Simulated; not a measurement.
**Be3N2 (P6_3/mmc): N_i (9-fold void), q = −1**

How does the lattice of Be3N2 (P6_3/mmc) respond to N_i (9-fold void) at charge −1, and which states lie at the filling edge? The model is a cell of 120 host atoms with 1 N put in.

Method: plane-wave PAW DFT, PBEsol; relaxation and single points of a defect supercell at fixed charge in a uniform background.

## Step 1: The starting structure

The cell holds 121 atoms: 72 Be and 49 N. Its edges and angles: a = 9.829 Å, b = 9.829 Å, c = 9.710 Å, α = 90.0°, β = 90.0°, γ = 120.0°. It derives from Be3N2 (space group P6_3/mmc). Nearest the centre at fractional (0.500, 0.833, 0.836): N121 at 0.00 Å, N118 at 1.84 Å, Be107 at 1.84 Å, Be48 at 1.84 Å, N60 at 1.84 Å, N89 at 1.84 Å, Be76 at 1.84 Å, Be97 at 1.84 Å. The cell carries charge −1.

The host's dielectric constants go in as inputs: (4.54, 4.54, 5.47) for the electrons alone, (11.71, 11.71, 32.82) with the ions, from a response run on this crystal (DFPT, PBEsol) at that run's own cell.

The cell's shortest repeat is 9.7 Å.

The total moment is held at 2 μB.

## Step 2: Relaxing the atoms, PBEsol

Each atom starts 0.05 Å or so off its site in a random direction: a symmetric start keeps its symmetry, and would miss off-centre moves and Jahn–Teller distortions. Forces are taken at one point at (¼, ¼, ¼). The cell holds 1 electron more than the neutral one, with a uniform background that keeps it neutral on the whole. The moment is locked at 2 μB to get this spin state; other moments, where tried, are runs of their own.

File qm1_M2.relax/input.yaml:

```yaml
crystal:
  lattice:
    - [8.51188336, 4.91433815, 0.0]
    - [-8.51188336, 4.91433815, 0.0]
    - [0.0, 0.0, 9.71005664]
  atoms:
    - { symbol: Be, position: [0.0, 0.33333333, 0.07824696] }
    - { symbol: Be, position: [0.16666667, 0.16666667, 0.07824696] }
    - { symbol: Be, position: [0.33333333, 0.0, 0.07824696] }
    - { symbol: Be, position: [0.0, 0.16666667, 0.57824696] }
    - { symbol: Be, position: [0.16666667, 0.0, 0.57824696] }
    - { symbol: Be, position: [0.33333333, 0.33333333, 0.57824696] }
    - { symbol: Be, position: [0.0, 0.16666667, 0.92175304] }
    - { symbol: Be, position: [0.16666667, 0.0, 0.92175304] }
    - { symbol: Be, position: [0.33333333, 0.33333333, 0.92175304] }
    - { symbol: Be, position: [0.0, 0.33333333, 0.42175304] }
    - { symbol: Be, position: [0.16666667, 0.16666667, 0.42175304] }
    - { symbol: Be, position: [0.33333333, 0.0, 0.42175304] }
    - { symbol: Be, position: [0.0, 0.0, 0.25] }
    - { symbol: Be, position: [0.16666667, 0.33333333, 0.25] }
    - { symbol: Be, position: [0.33333333, 0.16666667, 0.25] }
    - { symbol: Be, position: [0.0, 0.0, 0.75] }
    - { symbol: Be, position: [0.16666667, 0.33333333, 0.75] }
    - { symbol: Be, position: [0.33333333, 0.16666667, 0.75] }
    - { symbol: "N", position: [0.0, 0.0, 0.0] }
    - { symbol: "N", position: [0.16666667, 0.33333333, 0.0] }
    - { symbol: "N", position: [0.33333333, 0.16666667, 0.0] }
    - { symbol: "N", position: [0.0, 0.0, 0.5] }
    - { symbol: "N", position: [0.16666667, 0.33333333, 0.5] }
    - { symbol: "N", position: [0.33333333, 0.16666667, 0.5] }
    - { symbol: "N", position: [0.0, 0.33333333, 0.25] }
    - { symbol: "N", position: [0.16666667, 0.16666667, 0.25] }
    - { symbol: "N", position: [0.33333333, 0.0, 0.25] }
    - { symbol: "N", position: [0.0, 0.16666667, 0.75] }
    - { symbol: "N", position: [0.16666667, 0.0, 0.75] }
    - { symbol: "N", position: [0.33333333, 0.33333333, 0.75] }
    - { symbol: Be, position: [0.0, 0.83333333, 0.07824696] }
    - { symbol: Be, position: [0.16666667, 0.66666667, 0.07824696] }
    - { symbol: Be, position: [0.33333333, 0.5, 0.07824696] }
    - { symbol: Be, position: [0.0, 0.66666667, 0.57824696] }
    - { symbol: Be, position: [0.16666667, 0.5, 0.57824696] }
    - { symbol: Be, position: [0.33333333, 0.83333333, 0.57824696] }
    - { symbol: Be, position: [0.0, 0.66666667, 0.92175304] }
    - { symbol: Be, position: [0.16666667, 0.5, 0.92175304] }
    - { symbol: Be, position: [0.33333333, 0.83333333, 0.92175304] }
    - { symbol: Be, position: [0.0, 0.83333333, 0.42175304] }
    - { symbol: Be, position: [0.16666667, 0.66666667, 0.42175304] }
    - { symbol: Be, position: [0.33333333, 0.5, 0.42175304] }
    - { symbol: Be, position: [0.0, 0.5, 0.25] }
    - { symbol: Be, position: [0.16666667, 0.83333333, 0.25] }
    - { symbol: Be, position: [0.33333333, 0.66666667, 0.25] }
    - { symbol: Be, position: [0.0, 0.5, 0.75] }
    - { symbol: Be, position: [0.16666667, 0.83333333, 0.75] }
    - { symbol: Be, position: [0.33333333, 0.66666667, 0.75] }
    - { symbol: "N", position: [0.0, 0.5, 0.0] }
    - { symbol: "N", position: [0.16666667, 0.83333333, 0.0] }
    - { symbol: "N", position: [0.33333333, 0.66666667, 0.0] }
    - { symbol: "N", position: [0.0, 0.5, 0.5] }
    - { symbol: "N", position: [0.16666667, 0.83333333, 0.5] }
    - { symbol: "N", position: [0.33333333, 0.66666667, 0.5] }
    - { symbol: "N", position: [0.0, 0.83333333, 0.25] }
    - { symbol: "N", position: [0.16666667, 0.66666667, 0.25] }
    - { symbol: "N", position: [0.33333333, 0.5, 0.25] }
    - { symbol: "N", position: [0.0, 0.66666667, 0.75] }
    - { symbol: "N", position: [0.16666667, 0.5, 0.75] }
    - { symbol: "N", position: [0.33333333, 0.83333333, 0.75] }
    - { symbol: Be, position: [0.5, 0.33333333, 0.07824696] }
    - { symbol: Be, position: [0.66666667, 0.16666667, 0.07824696] }
    - { symbol: Be, position: [0.83333333, 0.0, 0.07824696] }
    - { symbol: Be, position: [0.5, 0.16666667, 0.57824696] }
    - { symbol: Be, position: [0.66666667, 0.0, 0.57824696] }
    - { symbol: Be, position: [0.83333333, 0.33333333, 0.57824696] }
    - { symbol: Be, position: [0.5, 0.16666667, 0.92175304] }
    - { symbol: Be, position: [0.66666667, 0.0, 0.92175304] }
    - { symbol: Be, position: [0.83333333, 0.33333333, 0.92175304] }
    - { symbol: Be, position: [0.5, 0.33333333, 0.42175304] }
    - { symbol: Be, position: [0.66666667, 0.16666667, 0.42175304] }
    - { symbol: Be, position: [0.83333333, 0.0, 0.42175304] }
    - { symbol: Be, position: [0.5, 0.0, 0.25] }
    - { symbol: Be, position: [0.66666667, 0.33333333, 0.25] }
    - { symbol: Be, position: [0.83333333, 0.16666667, 0.25] }
    - { symbol: Be, position: [0.5, 0.0, 0.75] }
    - { symbol: Be, position: [0.66666667, 0.33333333, 0.75] }
    - { symbol: Be, position: [0.83333333, 0.16666667, 0.75] }
    - { symbol: "N", position: [0.5, 0.0, 0.0] }
    - { symbol: "N", position: [0.66666667, 0.33333333, 0.0] }
    - { symbol: "N", position: [0.83333333, 0.16666667, 0.0] }
    - { symbol: "N", position: [0.5, 0.0, 0.5] }
    - { symbol: "N", position: [0.66666667, 0.33333333, 0.5] }
    - { symbol: "N", position: [0.83333333, 0.16666667, 0.5] }
    - { symbol: "N", position: [0.5, 0.33333333, 0.25] }
    - { symbol: "N", position: [0.66666667, 0.16666667, 0.25] }
    - { symbol: "N", position: [0.83333333, 0.0, 0.25] }
    - { symbol: "N", position: [0.5, 0.16666667, 0.75] }
    - { symbol: "N", position: [0.66666667, 0.0, 0.75] }
    - { symbol: "N", position: [0.83333333, 0.33333333, 0.75] }
    - { symbol: Be, position: [0.5, 0.83333333, 0.07824696] }
    - { symbol: Be, position: [0.66666667, 0.66666667, 0.07824696] }
    - { symbol: Be, position: [0.83333333, 0.5, 0.07824696] }
    - { symbol: Be, position: [0.5, 0.66666667, 0.57824696] }
    - { symbol: Be, position: [0.66666667, 0.5, 0.57824696] }
    - { symbol: Be, position: [0.83333333, 0.83333333, 0.57824696] }
    - { symbol: Be, position: [0.5, 0.66666667, 0.92175304] }
    - { symbol: Be, position: [0.66666667, 0.5, 0.92175304] }
    - { symbol: Be, position: [0.83333333, 0.83333333, 0.92175304] }
    - { symbol: Be, position: [0.5, 0.83333333, 0.42175304] }
    - { symbol: Be, position: [0.66666667, 0.66666667, 0.42175304] }
    - { symbol: Be, position: [0.83333333, 0.5, 0.42175304] }
    - { symbol: Be, position: [0.5, 0.5, 0.25] }
    - { symbol: Be, position: [0.66666667, 0.83333333, 0.25] }
    - { symbol: Be, position: [0.83333333, 0.66666667, 0.25] }
    - { symbol: Be, position: [0.5, 0.5, 0.75] }
    - { symbol: Be, position: [0.66666667, 0.83333333, 0.75] }
    - { symbol: Be, position: [0.83333333, 0.66666667, 0.75] }
    - { symbol: "N", position: [0.5, 0.5, 0.0] }
    - { symbol: "N", position: [0.66666667, 0.83333333, 0.0] }
    - { symbol: "N", position: [0.83333333, 0.66666667, 0.0] }
    - { symbol: "N", position: [0.5, 0.5, 0.5] }
    - { symbol: "N", position: [0.66666667, 0.83333333, 0.5] }
    - { symbol: "N", position: [0.83333333, 0.66666667, 0.5] }
    - { symbol: "N", position: [0.5, 0.83333333, 0.25] }
    - { symbol: "N", position: [0.66666667, 0.66666667, 0.25] }
    - { symbol: "N", position: [0.83333333, 0.5, 0.25] }
    - { symbol: "N", position: [0.5, 0.66666667, 0.75] }
    - { symbol: "N", position: [0.66666667, 0.5, 0.75] }
    - { symbol: "N", position: [0.83333333, 0.83333333, 0.75] }
    - { symbol: "N", position: [0.5, 0.833333, 0.835757] }
  host:
    repeats: [2, 2, 1]
    atoms:
      - { symbol: Be, position: [0.0, 0.66666667, 0.07824696] }
      - { symbol: Be, position: [0.33333333, 0.33333333, 0.07824696] }
      # ... 28 more atoms of the perfect host
total_charge: -1
basis:
  ecutwfc: 420
  xc_grid: 2
hamiltonian:
  xc: pbesol
kpoints:
  mp_grid: { grid: [1, 1, 1], shift: [0.25, 0.25, 0.25] }
magnetization:
  spin_polarized: true
  initial_magnetization: 2
  spin_locking: { lock_magnetization: hard }
scf:
  occupations: { method: fixed }
  max_iter: 100
output:
  forces: true
  charged_corrections:
    epsilon: [4.54, 4.54, 5.47]
    static_epsilon: [11.71, 11.71, 32.82]
    defect_position: [0.5, 0.833333, 0.835757]
relax:
  f_tol: 0.02
  max_steps: 80
  random_displacement: { amplitude: 0.05, seed: 1652 }
checkpoint:
  write: "../qm1_M2.relax.run"
  compress: false
  write_wavefunctions: true
  write_every: 100000
```

Launch:

```console
dft run input.yaml --threads 4 --pin off --max-ram 7536MiB --backend cpu --events-out ev --progress --plain --runs-dir out
```

Numbers of over 12 decimals in the logs are rounded to 6 here.

The log of the run:

```text
[... repeated set-up lines and file paths are left out, and long positions are rounded to six places ...]
Engine: dft, x86_64-unknown-linux-gnu
Pseudopotentials: kind: paw
Pseudopotential: Be, paw, valence charge 2, recommended cutoff 420 eV (normal), Be.paw
Pseudopotential: N, paw, valence charge 5, recommended cutoff 420 eV (normal), N.paw
Functional definition: PBEsol
  exchange = pbesol_x
  correlation = pbesol_c
Crystal: 121 atoms, lattice volume = 812.349 Å³
Basis set: ecut = 420 eV, 15933 PW (Γ), exchange–correlation on 144×144×144 points (8 copies of the dense FFT grid, shifted against one another)
Bands: 317, of which v1, the nominal top of the filled ones, is band 195 counted from 1 (194 counted from 0)
Symmetry: 1 space group operations
k-points: 1
Non-local potential: Be, projectors of the file, l = 0: 2, l = 1: 2, l = 2: 1
Non-local potential: N, projectors of the file, l = 0: 2, l = 1: 2, l = 2: 1
PAW form: soft (Blöchl's): semilocal exchange-correlation on the pseudo side does not see the compensation charge
PAW frozen core: Be, regenerated for the run's functional, and the local potential with it (the file was generated under x = pbe(κ = 0.804, μ = 0.219515), c = pbe(β = 0.066725))
PAW frozen core: N, regenerated for the run's functional, and the local potential with it (the file was generated under x = pbe(κ = 0.804, μ = 0.219515), c = pbe(β = 0.066725))
PAW one-centre angular grid: Be, 110 points (default); XC on 64 Gauss nodes
PAW one-centre angular grid: N, 110 points (default); XC on 64 Gauss nodes
Initial density: superposition of atomic densities (chi_scale 0.1, normalization cell, long waves kept (reshape's long-wave potential 0.22 eV rms))
Starting moments: Σ|m| = 2 μB on 121 of 121 sites
Initial wavefunctions: pseudopotential atomic-orbital guess
Functional: x = pbesol(κ = 0.804, μ = 0.123457), c = pbesol(β = 0.046)
SCF iter   1: F=—  HF=-25198.495935 eV  |F-HF|=—  |Δ(HF+E_count)|=         —  Δρ=5.94e-2 (↑5.94e-2 ↓5.93e-2)  dr2=1.26e2  dr2_m=1.04e0  M=2.000 μB ∫|m|=2.002 μB  β_m=0.30  ethr=3.10e-3  ⟨swp⟩=6.0  Hψ=2350  notcnv=0  defer=236
preconditioner: auto → Resta (q_TF=auto, 2.414 Å⁻¹)  ε∞=3.5  [insulator: Δε(μ)=0.164 eV  Ē_g=16.338 eV  n_scr=198 (ndim 8)  ℏωp=25.7 eV  f_vac=0.000  ε∞_Penn≈3.5]
spin=Collinear: Resta preconditioning applied to the charge; magnetization (m = ρ↑ − ρ↓) channel mixes plain (no charge-response kernel on spin).
SCF iter   2: F=—  HF=-25169.590583 eV  |F-HF|=—  |Δ(HF+E_count)|=    2.89e1  Δρ=3.16e-2 (↑3.14e-2 ↓3.16e-2)  dr2=3.46e1  dr2_m=4.98e-1  M=2.000 μB ∫|m|=2.004 μB  β_m=0.45  ethr=3.10e-3  ⟨swp⟩=2.0  Hψ=1041  notcnv=0  defer=236
SCF iter   3: F=—  HF=-25160.683460 eV  |F-HF|=—  |Δ(HF+E_count)|=    8.91e0  Δρ=1.26e-2 (↑1.26e-2 ↓1.24e-2)  dr2=2.93e0  dr2_m=8.83e-2  M=2.000 μB ∫|m|=2.039 μB  β_m=0.71  ethr=3.10e-3  ⟨swp⟩=2.5  Hψ=805  notcnv=0  defer=238
SCF iter   4: F=—  HF=-25160.309865 eV  |F-HF|=—  |Δ(HF+E_count)|=   3.74e-1  Δρ=3.19e-3 (↑2.33e-3 ↓3.19e-3)  dr2=3.11e-1  dr2_m=4.96e-3  M=2.000 μB ∫|m|=2.112 μB  β_m=0.61  ethr=7.52e-4  ⟨swp⟩=2.5  Hψ=802  notcnv=0  defer=240
SCF iter   5: F=—  HF=-25160.272383 eV  |F-HF|=—  |Δ(HF+E_count)|=   3.75e-2  Δρ=1.14e-3 (↑1.14e-3 ↓8.04e-4)  dr2=3.88e-2  dr2_m=8.10e-4  M=2.000 μB ∫|m|=2.102 μB  β_m=0.66  ethr=7.97e-5  ⟨swp⟩=3.5  Hψ=808  notcnv=0  defer=240
SCF iter   6: F=—  HF=-25160.273170 eV  |F-HF|=—  |Δ(HF+E_count)|=   7.87e-4  Δρ=4.96e-4 (↑3.85e-4 ↓4.96e-4)  dr2=5.73e-3  dr2_m=1.08e-4  M=2.000 μB ∫|m|=2.112 μB  β_m=0.67  ethr=9.95e-6  ⟨swp⟩=2.5  Hψ=1046  notcnv=0  defer=240
SCF iter   7: F=—  HF=-25160.273340 eV  |F-HF|=—  |Δ(HF+E_count)|=   1.70e-4  Δρ=2.59e-4 (↑1.74e-4 ↓2.59e-4)  dr2=1.10e-3  dr2_m=8.01e-5  M=2.000 μB ∫|m|=2.113 μB  β_m=0.64  ethr=1.47e-6  ⟨swp⟩=3.0  Hψ=801  notcnv=0  defer=240
SCF iter   8: F=—  HF=-25160.273364 eV  |F-HF|=—  |Δ(HF+E_count)|=   2.35e-5  Δρ=6.80e-5 (↑5.73e-5 ↓6.80e-5)  dr2=8.10e-5  dr2_m=6.33e-6  M=2.000 μB ∫|m|=2.114 μB  β_m=0.63  ethr=2.83e-7  ⟨swp⟩=2.0  Hψ=796  notcnv=0  defer=240
SCF iter   9: F=—  HF=-25160.273368 eV  |F-HF|=—  |Δ(HF+E_count)|=   4.81e-6  Δρ=3.14e-5 (↑1.72e-5 ↓3.14e-5)  dr2=8.99e-6  dr2_m=2.46e-6  M=2.000 μB ∫|m|=2.115 μB  β_m=0.72  ethr=2.56e-9  ⟨swp⟩=2.5  Hψ=1588  notcnv=0
SCF iter  10: F=-25160.273371 eV  HF=-25160.273371 eV  |F-HF|=1.47e-7  |Δ(HF+E_count)|=   2.54e-6  Δρ=1.08e-5 (↑5.10e-6 ↓1.08e-5)  dr2=6.50e-7  dr2_m=3.27e-7  M=2.000 μB ∫|m|=2.115 μB  ethr=2.30e-9  ⟨swp⟩=4.0  Hψ=1426  notcnv=0
SCF 1 converged in 10 iterations: F = -25160.273371 eV  dr2 = 6.50e-7
  greatest PAW one-centre occupation: 0.877 electrons in one spin orbital (limit 2), on the N atom at site 120 (counted from 0), in its partial waves of l = 0
relax step   1: F+E_penalty+E_count = -25160.27337081 eV  Δ(F+E_penalty+E_count) = +0.000e0 eV  max|allowed force component| = 5.737e0 eV/Å  Δτ_max = 0.0000 Å  (10 SCF iters, dr2 threshold 1.00e-5 eV, accepted)
[...]
relax step   2: F+E_penalty+E_count = -25164.37383232 eV  Δ(F+E_penalty+E_count) = -4.100e0 eV  max|allowed force component| = 3.625e0 eV/Å  Δτ_max = 0.1138 Å  (6 SCF iters, dr2 threshold 1.00e-4 eV, accepted)
[...]
relax step  11: F+E_penalty+E_count = -25168.39316536 eV  Δ(F+E_penalty+E_count) = -4.580e-2 eV  max|allowed force component| = 8.356e-2 eV/Å  Δτ_max = 0.0723 Å  (8 SCF iters, accepted)
relax step  12: F+E_penalty+E_count = -25168.39489234 eV  Δ(F+E_penalty+E_count) = -1.727e-3 eV  max|allowed force component| = 7.687e-2 eV/Å  Δτ_max = 0.0225 Å  (6 SCF iters, dr2 threshold 6.85e-7 eV, accepted)
relax step  13: F+E_penalty+E_count = -25168.38497109 eV  Δ(F+E_penalty+E_count) = +9.921e-3 eV  max|allowed force component| = 2.078e-1 eV/Å  Δτ_max = 0.0257 Å  (7 SCF iters, dr2 threshold 5.89e-7 eV, rejected (line search))
relax step  14: F+E_penalty+E_count = -25168.39647935 eV  Δ(F+E_penalty+E_count) = -1.587e-3 eV  max|allowed force component| = 3.423e-2 eV/Å  Δτ_max = 0.0060 Å  (8 SCF iters, accepted)
relax step  15: F+E_penalty+E_count = -25168.35870476 eV  Δ(F+E_penalty+E_count) = +3.777e-2 eV  max|allowed force component| = 3.688e-1 eV/Å  Δτ_max = 0.0750 Å  (9 SCF iters, rejected (line search))
[...]
relax step  16: F+E_penalty+E_count = -25168.39754379 eV  Δ(F+E_penalty+E_count) = -1.064e-3 eV  max|allowed force component| = 1.199e-2 eV/Å  Δτ_max = 0.0116 Å  (8 SCF iters, accepted)
NSCF: frozen V_eff on 1 k-points
the band table was solved once a step of the walk had ended and its energy, with any forces and stress, was formed, with the checks that follow a solve (3310 applications of the Hamiltonian). They found nothing against the state; [...]
SCF converged after 8 iterations
Stability checked in part: among states of this total moment the steps that led to this state did not find it unstable. No probe was made; neither looks for a lower state of another moment (fixed_total_moment; see scf.lower_state_search)
Magnetization: 2.0000 μB (196.0000 up, 194.0000 down)
Absolute magnetization: 2.0849 μB (∫|ρ↑−ρ↓|, with the PAW one-centre terms)
Spin contamination: 0.0050 ħ² per cell (⟨S²⟩ above its minimum at these occupations)
Per-site moments (μB) at R_I (Å): [(2.1034398773557177e-5, 0.686938), (0.000333538, 0.692477), (0.00256672, 0.696927), [... 118 left out ...]
Free energy (F): -25168.397544 eV
Harris-Foulkes:  -25168.397544 eV  (|F-HF|=1.15e-8)
Internal energy: -25168.397544 eV  (E = F + TS)
E sigma→0 (E₀):  -25168.397544 eV
Fermi energy:    9.128813 (↑ 9.577535, ↓ 8.053431) eV
--- Per-component energies (eV) ---
  E_band       = 718.368959
  E_kinetic    = 8147.671615
  E_local      = -9936.844582  (includes V_loc(G=0)·N_el)
  E_nonlocal   = 2575.973246
  E_hartree    = 3164.919949
  E_xc         = -4413.483417
  E_vxc        = -5333.360213  (∫ρ·V_xc dr)
  E_paw        = -10147.040551  (= ΣΔE_a)
  E_vpaw       = -1064.916883  (= ΣTr[D̂ρ^β])
  E_aug_tail   = 0.004738  (compensation charges beyond the density's cutoff)
  E_ewald      = -14561.661640
  E_core_change = 2.063098  (= ΣΔE_core)
  E_smearing   = -0.000000  (= −TS)
  E_closure    = 0.000000  (closes the sum)
  E_deformation_potential = -18.821189  (in the stress; not in F)
  Σ components = -25168.397544   (vs F -25168.397544, Δ=0.00e0)
--- Forces (eV/Å), atoms counted from 1 ---
  atom   1  Be     0.00018197    -0.00094537    -0.00228863
  atom   2  Be    -0.00158507     0.00000716    -0.00175174
  [... 36 atoms left out ...]
  atom  39  Be     0.00140271     0.00006496    -0.00177088
  [... 8 atoms left out ...]
  atom  48  Be     0.00166296     0.00200317     0.00067878
  [... 11 atoms left out ...]
  atom  60  N     -0.00482796     0.00161925     0.00048791
  [... 7 atoms left out ...]
  atom  68  Be    -0.00856254     0.00251458     0.00067479
  [... 7 atoms left out ...]
  atom  76  Be     0.00301737    -0.00090022    -0.00102146
  [... 12 atoms left out ...]
  atom  89  N      0.00204561    -0.00003107    -0.00734663
  [... 7 atoms left out ...]
  atom  97  Be     0.00238116     0.00164335    -0.00105335
  [... 9 atoms left out ...]
  atom 107  Be    -0.00287709     0.00502989     0.00236708
  [... 10 atoms left out ...]
  atom 118  N     -0.00097236    -0.00373154     0.00177846
  [... 2 atoms left out ...]
  atom 121  N      0.00561375    -0.00943826     0.01199247
  max |Σ_I F_I| component: 4.72e-5 eV/Å
--- Charged-cell corrections in eV (Makov–Payne, q = -1.000 e, ε = [11.710, 11.710, 32.820]) ---
  F (periodic)     = -25168.397544  (uncorrected; the corrections below are reported, never added to it)
  E_corr1          = +0.124288  (monopole, q²α_M/2ε̄L, of the cell on which ε is isotropic)
  F Makov-Payne    = -25168.273256  (F + E_corr1; no measured alignment; for a localised charge, not one spread in a band: unchecked)
  no potential alignment in this run, which stands beside a crystal: run the host's input off dft write-host-input, and read the two finished runs by dft place-levels (neither reads a slab, a wire or a sheet, whose cell leaves a vacuum)
--- Band table (eV) ---
  k-point 0 ↑: bands = ["-8.6913", "-8.1316", "-7.8951", "-7.8486", [... 309 left out ...] "19.6986", "19.7520", "19.7834", "19.7981"]
  k-point 0 ↓: bands = ["-8.2794", "-8.0590", "-7.8800", "-7.8345", [... 309 left out ...] "19.7169", "19.7697", "19.7928", "19.8100"]
--- Relaxed structure (16 steps of the walk, 13 accepted, 0 SCFs on fresh bases) ---
  F+E_penalty+E_count = -25168.39754379 eV   max|allowed force component| = 1.199e-2 eV/Å
  atoms:
    - { symbol: Be, position: [-0.003710, 0.329675, 0.076779] }
    - { symbol: Be, position: [0.163385, 0.166895, 0.077569] }
    [... 36 atoms left out ...]
    - { symbol: Be, position: [0.386873, 0.830207, 0.910202] }
    [... 8 atoms left out ...]
    - { symbol: Be, position: [0.327113, 0.663678, 0.718971] }
    [... 11 atoms left out ...]
    - { symbol: N, position: [0.335889, 0.834087, 0.746632] }
    [... 7 atoms left out ...]
    - { symbol: Be, position: [0.664492, 0.022395, 0.898369] }
    [... 7 atoms left out ...]
    - { symbol: Be, position: [0.499606, 0.004383, 0.719023] }
    [... 12 atoms left out ...]
    - { symbol: N, position: [0.672354, 0.018082, 0.729157] }
    [... 7 atoms left out ...]
    - { symbol: Be, position: [0.463860, 0.644528, 0.912391] }
    [... 9 atoms left out ...]
    - { symbol: Be, position: [0.659087, 0.842548, 0.757202] }
    [... 10 atoms left out ...]
    - { symbol: N, position: [0.488932, 0.655046, 0.738850] }
    [... 2 atoms left out ...]
    - { symbol: N, position: [0.565308, 0.834299, 0.908491] }
```

Wall time 4.1 min (4 threads of Intel Xeon Platinum 8488C (Sapphire Rapids), shared host); peak memory 3 GiB.

(Part 1 of 2 ends here.)

[Logs are printed without paths, hosts, clocks, repeated set-up lines and the standing remarks that a program may print on its own settings, such as how far it seeks lower states.]

[Hosts, paths, dates, database ids (printed as entryN), source tags and the programs' standing remarks are cut or masked in the printed files.]

[A defect's name tells the site on which it was built; relaxed atoms can leave that site.]

[For some hosts the program warned that the k-mesh of the response run may be too coarse for force constants and the static dielectric constant; such warnings are not shown here.]
